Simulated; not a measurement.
# Bilayer MgTi3S6: surface electronic structure, part 2 of 3

How far below the vacuum do the levels of bilayer MgTi3S6 lie, and where along the normal do they sit?

DFT, PBE, plane-wave PAW, default files, scalar-relativistic (the session's first sound run).

So far, work function, upper face (eV): step 3 (relaxation) 5.37.

### 4. Layer-resolved bands, DOS and potential

The main run: bands along the zone's path, each state's share in the top and middle regions, the DOS and the planar potential.

File input.yaml:

```yaml
crystal:
  lattice:
    - [3.495778066, 0.0, 0.0]
    - [1.747570513, 3.028102534, 0.0]
    - [0.0, 0.0, 30.8062184783]
  atoms:
    - { symbol: S, position: [0.666554148, 0.6671274116, 0.7408722947] }
    - { symbol: Ti, position: [0.9999042707, 0.0005479948, 0.6981971361] }
    - { symbol: S, position: [0.3332013917, 0.3338604373, 0.6467385049] }
    - { symbol: Mg, position: [0.9998587114, 0.0004721038, 0.5965757763] }
    - { symbol: S, position: [0.6665351583, 0.6671481395, 0.5464905991] }
    - { symbol: Ti, position: [-0.0001240315, 0.0004415833, 0.4950286075] }
    - { symbol: S, position: [0.3332035911, 0.3338878988, 0.4525614435] }
    - { symbol: S, position: [0.6665835645, 0.6672788661, 0.3640183016] }
    - { symbol: Ti, position: [-7.97238e-05, 0.0007677792, 0.3192920861] }
    - { symbol: S, position: [0.3332117246, 0.3340589375, 0.2746743382] }
kpoints:
  mp_grid: { grid: [12, 12, 1] }
scf:
  occupations: { method: fermi_dirac, width: 0.05 }
  n_extra_bands: 11
hamiltonian:
  xc: pbe
  pseudopotentials: { kind: paw }
output:
  forces: true
  write_potential: true
  volumetric_format: []
  efg: { contact_densities: true }
  dos:
    projected: true
    de: 0.05
    e_range: [-30, 12]
    method: { smearing: { sigma: 0.15, scheme: gaussian } }
  eigenstates:
    kpoints:
      - [-0.33333333, 0.33333333, 0.0]
      - [-0.36666667, 0.31666667, 0.0]
      - [-0.4, 0.3, 0.0]
      - [-0.43333333, 0.28333333, 0.0]
      - [-0.46666667, 0.26666667, 0.0]
      - [0.5, 0.25, 0.0]
      # [... 40 more points ...]
      - [-0.36666667, 0.26666667, 0.0]
      - [-0.35, 0.3, 0.0]
    e_range: [-8.0, 4.0]
    unfold:
      supercell_matrix: [[1, 0, 0], [0, 1, 0], [0, 0, 1]]
      layers:
        axis: 3
        edges: [0.14483, 0.342572, 0.439368, 0.576179, 0.672467, 0.870716]
efield:
  axis: 3
  dipole_correction: true
```

The run is started by

```sh
dft run input.yaml --threads 4 --pin off --max-ram 12288MiB --backend cpu --events-out ev --progress --plain --runs-dir out
```

Numbers of over 12 decimals in the logs are rounded to 6 here.

Log:

```text
[...]
Crystal: 10 atoms, lattice volume = 326.102 Å³
Basis set: ecut = 420 eV, 6349 PW (Γ), exchange–correlation on 48×48×432 points (8 copies of the dense FFT grid, shifted against one another)
Bands: 52, of which v1, the nominal top of the filled ones, is band 41 counted from 1 (40 counted from 0)
Symmetry: 1 space group operations
[...]
k-points: 74 of 144 (time reversal used)
[...]
SCF iter   1: F=—  HF=-14848.179627 eV  |F-HF|=—  |Δ(HF+E_count)|=         —  Δρ=4.36e-3  dr2=6.31e-1  ethr=1.77e-3  p=0.046 e·Å  D=2.56e-2 V/Å  ΔV_dip=-0.79 eV  dr2_dipole=3.20e-1  V_vac-E_F(+/−)=5.22/6.01 eV  ⟨swp⟩=9.0  Hψ=17956  notcnv=0
[...]
SCF iter  13: F=-14848.151557 eV  HF=-14848.151557 eV  |F-HF|=3.93e-9  |Δ(HF+E_count)|=   2.43e-8  Δρ=6.85e-7  dr2=3.10e-9  ethr=1.22e-10  p=0.022 e·Å  D=1.23e-2 V/Å  ΔV_dip=-0.38 eV  dr2_dipole=5.80e-12  V_vac-E_F(+/−)=5.37/5.75 eV  ⟨swp⟩=15.6  Hψ=29164  notcnv=0
SCF 1 converged in 13 iterations: F = -14848.151557 eV  dr2 = 3.10e-9
[...]
efield: sawtooth ramp at fractional position 0.9578 (kept from the solve that this one continues, or follows in the run), width 0.1000; the density the first Hamiltonian is built on has a dipole p = 0.022 e·Å; the dipole correction subtracts the counter field D = 1.23e-2 V/Å, which shifts the + side's vacuum level by -0.38 eV against the − side's; the planar-averaged density in the ramp window peaks in size at 5.1e-6 e/Å³
SCF converged after 13 iterations
Free energy (F): -14848.151557 eV
[...]
Internal energy: -14848.093570 eV  (E = F + TS)
E sigma→0 (E₀):  -14848.122563 eV
Entropy (-TS):   -0.057986 eV (-5.799 meV/atom)
Fermi energy:    2.595778 eV
Dipole field:    D = 0.012274 V/Å  (p = 0.022120 e·Å, saw-weighted, corrected)
Work function:   Φ+ = 5.3745 eV   Φ− = 5.7526 eV
[...]
--- Forces (eV/Å), atoms counted from 1 ---
  atom   1  S      0.00035238     0.00020340     0.11787844
  atom   2  Ti    -0.00072074    -0.00039028     0.11426920
  atom   3  S      0.00023536     0.00008180     0.03930464
  atom   4  Mg     0.00035820     0.00041304     0.00554820
  atom   5  S     -0.00031884    -0.00062003    -0.02258584
  atom   6  Ti     0.00043101     0.00084390    -0.02057542
  atom   7  S     -0.00028706    -0.00049312    -0.00864313
  atom   8  S      0.00013133     0.00084894    -0.03808920
  atom   9  Ti    -0.00036604    -0.00045629    -0.09062268
  atom  10  S      0.00018435    -0.00043109    -0.09648533
  max |Σ_I F_I| component: 1.12e-6 eV/Å
--- PAW observables at the nuclei: V_zz in 10²¹ V/m², potentials from the cell's mean, atoms counted from 1 ---
  atom   1  S  V_zz =    -1.001472   η = 0.0012   by run symmetry: allowed
            electrostatic potential = -1627.879238 V   contact ρ = 19769.046085 e/Å³
  atom   2  Ti V_zz =    -0.946987   η = 0.0040   by run symmetry: allowed
            electrostatic potential = -2519.133924 V   contact ρ = 56783.628053 e/Å³
  atom   3  S  V_zz =    +0.379401   η = 0.0230   by run symmetry: allowed
            electrostatic potential = -1626.880153 V   contact ρ = 19764.540665 e/Å³
  atom   4  Mg V_zz =    -0.668615   η = 0.0017   by run symmetry: allowed
            electrostatic potential = -1095.179813 V   contact ρ = 7797.130695 e/Å³
  atom   5  S  V_zz =    +0.366990   η = 0.0238   by run symmetry: allowed
            electrostatic potential = -1626.875363 V   contact ρ = 19764.502668 e/Å³
  atom   6  Ti V_zz =    -1.006409   η = 0.0027   by run symmetry: allowed
            electrostatic potential = -2519.147777 V   contact ρ = 56783.530554 e/Å³
  atom   7  S  V_zz =    +0.065002   η = 0.0226   by run symmetry: allowed
            electrostatic potential = -1627.798422 V   contact ρ = 19769.573635 e/Å³
  atom   8  S  V_zz =    -1.128441   η = 0.0042   by run symmetry: allowed
            electrostatic potential = -1628.178058 V   contact ρ = 19769.387725 e/Å³
  atom   9  Ti V_zz =    -1.335620   η = 0.0016   by run symmetry: allowed
            electrostatic potential = -2519.157043 V   contact ρ = 56786.370474 e/Å³
  atom  10  S  V_zz =    -1.937218   η = 0.0050   by run symmetry: allowed
            electrostatic potential = -1628.258008 V   contact ρ = 19769.330933 e/Å³
--- Band table (eV; the first three rows and the last of 74) ---
  k-point 0: bands = [... 37 lower, 1.5163, 2.2767, 2.2784, 2.6633, 2.6648, 2.6658, 2.6673, 2.8469, ... 7 higher]
  k-point 1: bands = [... 37 lower, 1.5930, 1.6874, 1.9396, 2.6632, 2.6926, 2.7962, 2.8243, 3.0102, ... 7 higher]
  k-point 2: bands = [... 37 lower, 0.7129, 1.4817, 1.7334, 2.5846, 2.6460, 3.0020, 3.0636, 3.1024, ... 7 higher]
  k-point 73: bands = [... 37 lower, 0.0439, 0.7136, 0.8904, 2.1506, 2.2333, 2.6788, 3.6682, 3.6692, ... 7 higher]
```

It took 74 s on 4 threads of Arm Neoverse V1, shared host; peak memory 1.4 GiB.

This step gave:

| Item | Value |
| --- | --- |
| free energy | -14848.1516 eV |
| energy at zero smearing | -14848.1226 eV |
| Fermi energy | 2.596 eV |
| zero of energy | Fermi level |
| share of occupied states in no projected shell | 0.012 of the occupied states in the window |
| DOS at the Fermi level | 7.010 states/eV/cell |

A(k,E), total over k along the path and E. Zero: Fermi level.

Ten even steps from '_' (0.16 eV⁻¹) to '@' (8.11 eV⁻¹), each cell a mean:
```
------======----::::..______..::::::::::::--------====------
==++++++++++==----::::......::::------====++**####**++++====
####****++++++++++==----::::--==++++++++******++****########
##**************########**########**++==--::......::--++**##
..::::------====++++**%%@@%%##++====------::::::::------::..
________............::==++==::::::::::------------::..______
____________....::--==--::--==--::::..............__________
________........::--::::--::::::::::::::........____________
____..........::----==++****==--::..::::--------::::....____
----::::::--====++++++------++++++++--::::::::::::----------
++++++++********++==----::::--====++************++++++++++++
--==++****++====++++++++++++++++++======++++**********++==--
========----==++++++++**##**++++****++====------------======
++++======******++====------======++******++++++++======++++
****++++**++==------::::....::------------------========++**
======++==----==--..............------::----::::::--++++====
::::--::::::--::..................::::::::--============::::
::::::::::::..______________________....................::::
==--::::::..__________________________....____________..::--
..::::::............__________..........::::........::::::..
____________________..........____________..::::::::....____
____________________________________________________________
```
Columns: k along the path (Å⁻¹) from 0 to 2.83; rows upwards: E (eV) from -7.7 to 2.03.

A(k,E), top over k along the path and E. Zero: Fermi level.

Ten even steps from '0' (0.03 eV⁻¹) to '9' (2.47 eV⁻¹), each cell a mean:
```
444444433210001233222333344444
223443221100000111223456654322
776555444321112345567776678877
987666677766667776543211122579
223344556789998654322111134322
000111111112222122344444431000
000000000001110000001111100000
000000000011111000000000000000
000000011245554321000000000000
000011334553234555422111110000
333455665432222334666555554333
445665323322222332234455566544
554322244335653345322222223455
433334542233233223554333333334
333233111210001221122222222233
332222222100000112211111122333
111111111111111111111222222211
000100000000000000000110000000
100000000000000000000000000001
000000000000000000000000000000
000000000000000000000000000000
000000000000000000000000000000
```
Columns: k along the path (Å⁻¹) from 0 to 2.83; rows upwards: E (eV) from -7.7 to 2.03.

A(k,E), middle over k along the path and E. Zero: Fermi level.

Ten even steps from '_' (0.06 eV⁻¹) to '@' (2.60 eV⁻¹), each cell a mean:
```
--==========--::::::..______..::::::....::--------========--
::::--====----::........__..........::::--==++****++==--::::
####**++++++++======--::::::----==++****######****##%%%%%%##
@@%%####******####****++++++**######++==--::......::--++%%@@
::::--======++****##%%@@@@@@%%##++==--::::........--==--::::
______..............::::::::::..::::--------------::..______
__________________................________......____________
____________________..::::::....____________________________
______________....::==##%%##++--::..________________________
________....::--==****==--==****++++--::..............______
::::::::--==++++++====::::::--======++****++======--::::::::
::::--======----====--::::::--====--------========++==--::::
--------::::--++++++++##%%%%**++****++==--------------==----
----------==++++==++++++==++++++======++++++++++++==--------
++==----++++==------::......::------------------====--====++
++++++**++======--::..______....--==----::::::::::--++++++++
::--==------==--::..............::------------======++++--::
==----::::--::______________________::::::::..........::--==
++==------....______________________..::::..________....--++
::::--::::..........__________........::----::....::::----::
____________________..........____________::------::::..____
______________________________________________..____________
```
Columns: k along the path (Å⁻¹) from 0 to 2.83; rows upwards: E (eV) from -7.7 to 2.03.

A(k,E), bottom over k along the path and E. Zero: Fermi level.

Ten even steps from '_' (0.01 eV⁻¹) to '@' (2.23 eV⁻¹), each cell a mean:
```
::::::::::::::::::....________....::------::::::::::::::::::
@@@@@@@@@@%%##**++====--::--====++**####%%%%%%%%%%%%@@@@@@@@
**######************==========****++==========++++++++******
--------====++++**##@@@@##@@@@##++==--::::::::::::==++==----
________..........::::**@@**--::::----============::....____
______________......::**##**--::..................__________
__________..::----++%%++--++##**==--::....__________________
______..::--::::==++==::::::============--::......__________
....::----..::--==--....__....--::::--==********++--::......
****++--::--==----..............--::....::::----==++++++****
####********====--::::::::::::::--==--====++++++++******####
::--==****++==++++++**%%%%%%**++++++**++++++++++++++**++--::
::--==----==++==--====------====----====--::::::::::::----::
**++----==++++++==--::........--==++====----------------++**
**++++++==--::::::::::::::::::::::::------::::..::::::--++**
............____..................____..::--......::::--::..
__________________________________________..::----::..______
____________________________________________________________
____________________________________________________________
____________________________________________________________
____________________________________________________________
____________________________________________________________
```
Columns: k along the path (Å⁻¹) from 0 to 2.83; rows upwards: E (eV) from -7.7 to 2.03.

Peaks of A(k,E) at the labelled points: for each region the eleven nearest the zero at most, each over 6 % of that point's highest, and the highest may be left out; weight and spread sum the levels within three half widths or 0.3 eV, so near peaks share levels. Peaks of the spectral function, the first 40 of 95 rows:

```tsv
point	weight on	E (eV)	A (1/eV)	weight near the peak	rms spread of levels (eV)
K	total	-6.12	4.102	4	0.27
K	total	-5.74	2.728	3	0.194
K	total	-4.84	4.305	4	0.25
K	total	-4.24	7.244	5	0.101
K	total	-3.58	4.167	3	0.263
K	total	-2.76	5.01	5	0.194
K	total	-2.52	5.027	5	0.194
K	total	0.62	7.937	7	0.172
K	total	1.36	4.654	5	0.244
K	total	2.02	3.894	2	0.016
K	top	-6.12	0.359	0.291	0.249
K	top	-5.74	0.27	0.245	0.191
K	top	-4.84	0.999	0.577	0.153
K	top	-4.2	1.474	1.098	0.27
K	top	-3.54	1.652	0.936	0.057
K	top	-2.8	1.66	0.948	0.013
K	top	0.6	2.906	2.587	0.182
K	top	2.04	1.577	0.851	0.011
K	middle	-6.12	1.783	1.802	0.274
K	middle	-5.74	1.208	1.353	0.197
K	middle	-4.88	1.681	1.523	0.256
K	middle	-4.34	1.59	1.838	0.302
K	middle	-3.6	1.226	0.856	0.24
K	middle	-2.82	1.031	0.705	0.173
K	middle	0.58	3.233	2.838	0.182
K	middle	2	1.519	0.871	0.011
K	bottom	-4.16	2.257	1.79	0.189
K	bottom	-2.4	2.393	1.925	0.148
K	bottom	0.8	1.742	2.67	0.284
K	bottom	1.38	2.92	1.771	0.047
Γ	total	-6.98	1.695	1	0
Γ	total	-5.44	1.861	1	0
Γ	total	-4.58	2.125	1	0
Γ	total	-3.6	7.284	7	0.242
Γ	total	-3.12	5.024	7	0.242
Γ	total	-2.44	2.775	1	0
Γ	total	-1.72	6.173	4	0.078
Γ	total	-1.1	2.848	3	0.265
Γ	total	0.1	9.68	10	0.277
Γ	total	1.14	2.468	2	0.29
```

The DOS has structure finer than the step of the table below, so its rows give means over 1 eV, whole bins alone (the curve runs from -17.2 to 1.82 eV). Peaks (eV: height): total -3.9: 10.8, -2.7: 13.3, 0.6: 11.7, 1.2: 14.6; S 3p -6.7: 3.71, -5.0: 6.10, -4.0: 8.21, -2.7: 9.82; Ti 3d -3.0: 3.28, 0.6: 9.47, 1.2: 12.6; S 3s -13.9: 4.66, -12.5: 6.52, -12.1: 7.09; Ti 4s -14.6: 0.314, -12.9: 0.570, -6.7: 0.206, -5.5: 0.348.

* holds the states left over by the projection beside any projected weight of its own, shared among the starred shells. DOS against E, zero at the Fermi level; means over each step; 7 of 8 lines; values in states/eV/cell:

```tsv
E (eV)	total	S 3p	Ti 3d	S 3s	Ti 4s	Ti 4p*	Mg 3s
-16	0.00334	2.2e-5	0	0.00191	6.1e-4	7.7e-6	7.8e-4
-15	0.936	0.0124	0.00926	0.630	0.152	0.00282	0.128
-14	3.16	0.0320	0.116	2.71	0.217	0.00923	0.0705
-13	3.75	0.0657	0.173	3.03	0.442	0.0204	0.0117
-12	4.15	0.0540	0.301	3.66	0.103	0.0220	3.4e-4
-11	4.2e-5	0	0	3.8e-5	0	0	0
-10	0	0	0	0	0	0	0
-9	0	0	0	0	0	0	0
-8	3.8e-4	2.8e-4	2.5e-5	0	1.9e-5	2.5e-6	5.0e-5
-7	2.22	1.64	0.166	0.0655	0.0949	0.0177	0.225
-6	1.99	1.60	0.150	0.0496	0.115	0.0282	0.0444
-5	6.22	4.84	0.832	0.122	0.279	0.0955	0.0268
-4	8.86	6.73	1.71	0.115	0.141	0.119	0.0113
-3	10.3	7.45	2.35	0.177	0.127	0.152	0.0146
-2	4.95	3.93	0.819	0.0806	0.0302	0.0725	0.00279
-1	1.48	1.21	0.234	0.0133	0.00326	0.0190	7.4e-4
0	6.04	0.853	4.81	0.0622	0.0453	0.177	0.0362
1	11.1	1.29	9.37	0.0712	0.0690	0.186	0.0757
```

Sums over each group's atoms; a table of it gives point samples, which can step over narrow peaks. The DOS of the group by E, zero at the Fermi level; 7 of 15 lines; values in states/eV:

```tsv
E (eV)	other layers: S 3p	layer 2: Ti 3d	inner group: Ti 3d	layer 3: S 3p	layer 1: S 3p	inner group: S 3p	other layers: Ti 3d
-16	0	0	0	0	0	0	0
-15	0.00444	0.00332	0.00332	0.00439	0.00107	0.00103	0
-14	0.0164	0.0891	0.0894	0.0165	0.00469	0.00479	1.0e-5
-13	0.0355	0.0425	0.0639	0.00561	0.0107	0.0150	0.0102
-12	0.0458	0.00490	0.0101	1.6e-4	4.8e-4	0.0140	0.406
-11	0	0	0	0	0	0	0
-10	0	0	0	0	0	0	0
-9	0	0	0	0	0	0	0
-8	0	0	0	0	0	0	0
-7	0.676	0.0622	0.0644	0.658	0.0245	0.0286	2.6e-4
-6	0.390	0.0325	0.0336	0.378	0.0165	0.0207	1.9e-4
-5	2.41	0.384	0.417	1.81	0.543	0.801	0.196
-4	4.09	0.861	0.592	1.72	1.55	0.687	0.550
-3	3.81	0.688	0.564	0.319	2.14	1.96	1.71
-2	2.69	0.149	0.192	0.317	0.527	0.540	0.359
-1	1.68	7.3e-4	0.0892	0.00271	0.00271	0.0125	0.151
0	0.235	2.50	2.53	0.118	0.283	0.286	0.468
1	0.683	3.91	3.94	0.205	0.138	0.144	2.17
```

This run's widths, added to any smearing of the DOS itself: Gaussian 0.6 eV, Lorentzian 0.05 eV plus 0.08 an eV of depth. The intensity by binding energy, zero at the Fermi level; values in % of the maximum within 13 eV:

```tsv
binding energy (eV)	21.2 eV	40.8 eV	1486.7 eV	5950 eV	9251.7 eV
-1	1.15	1.45	0.902	0.480	0.440
0	28.8	84.0	8.65	2.55	2.12
1	11.4	8.72	8.54	2.85	2.19
2	45.2	29.2	27.7	8.50	6.53
3	95.9	76.7	53.1	16.0	12.4
4	87.3	72.8	47.0	13.6	10.4
5	59.1	38.3	36.4	12.7	10.4
6	27.2	15.3	18.7	7.56	6.50
7	19.7	11.3	15.1	6.86	6.05
8	3.47	2.71	4.66	3.25	3.12
9	1.40	1.94	4.70	4.19	4.15
10	0.814	2.50	7.69	7.55	7.55
11	0.546	5.28	19.5	20.3	20.4
12	-	20.7	75.2	78.7	79.3
13	-	29.0	89.7	87.9	87.5
14	-	19.0	70.3	67.1	66.3
15	-	8.80	33.9	32.1	31.7
16	-	3.08	11.4	10.9	10.8
17	-	1.46	5.16	4.92	4.87
```

(Continued in part 3 of 3.)

[Logs are printed without paths, hosts, clocks, repeated set-up lines and the standing remarks that a program may print on its own settings, such as how far it seeks lower states.]

[Hosts, paths, dates, database ids (printed as entryN), source tags and the programs' standing remarks are cut or masked in the printed files.]

[Maps of the electrostatic potential energy from the program leave out the sawtooth potential of an applied field or a dipole correction, so their vacuum need not be flat; work functions include it.]
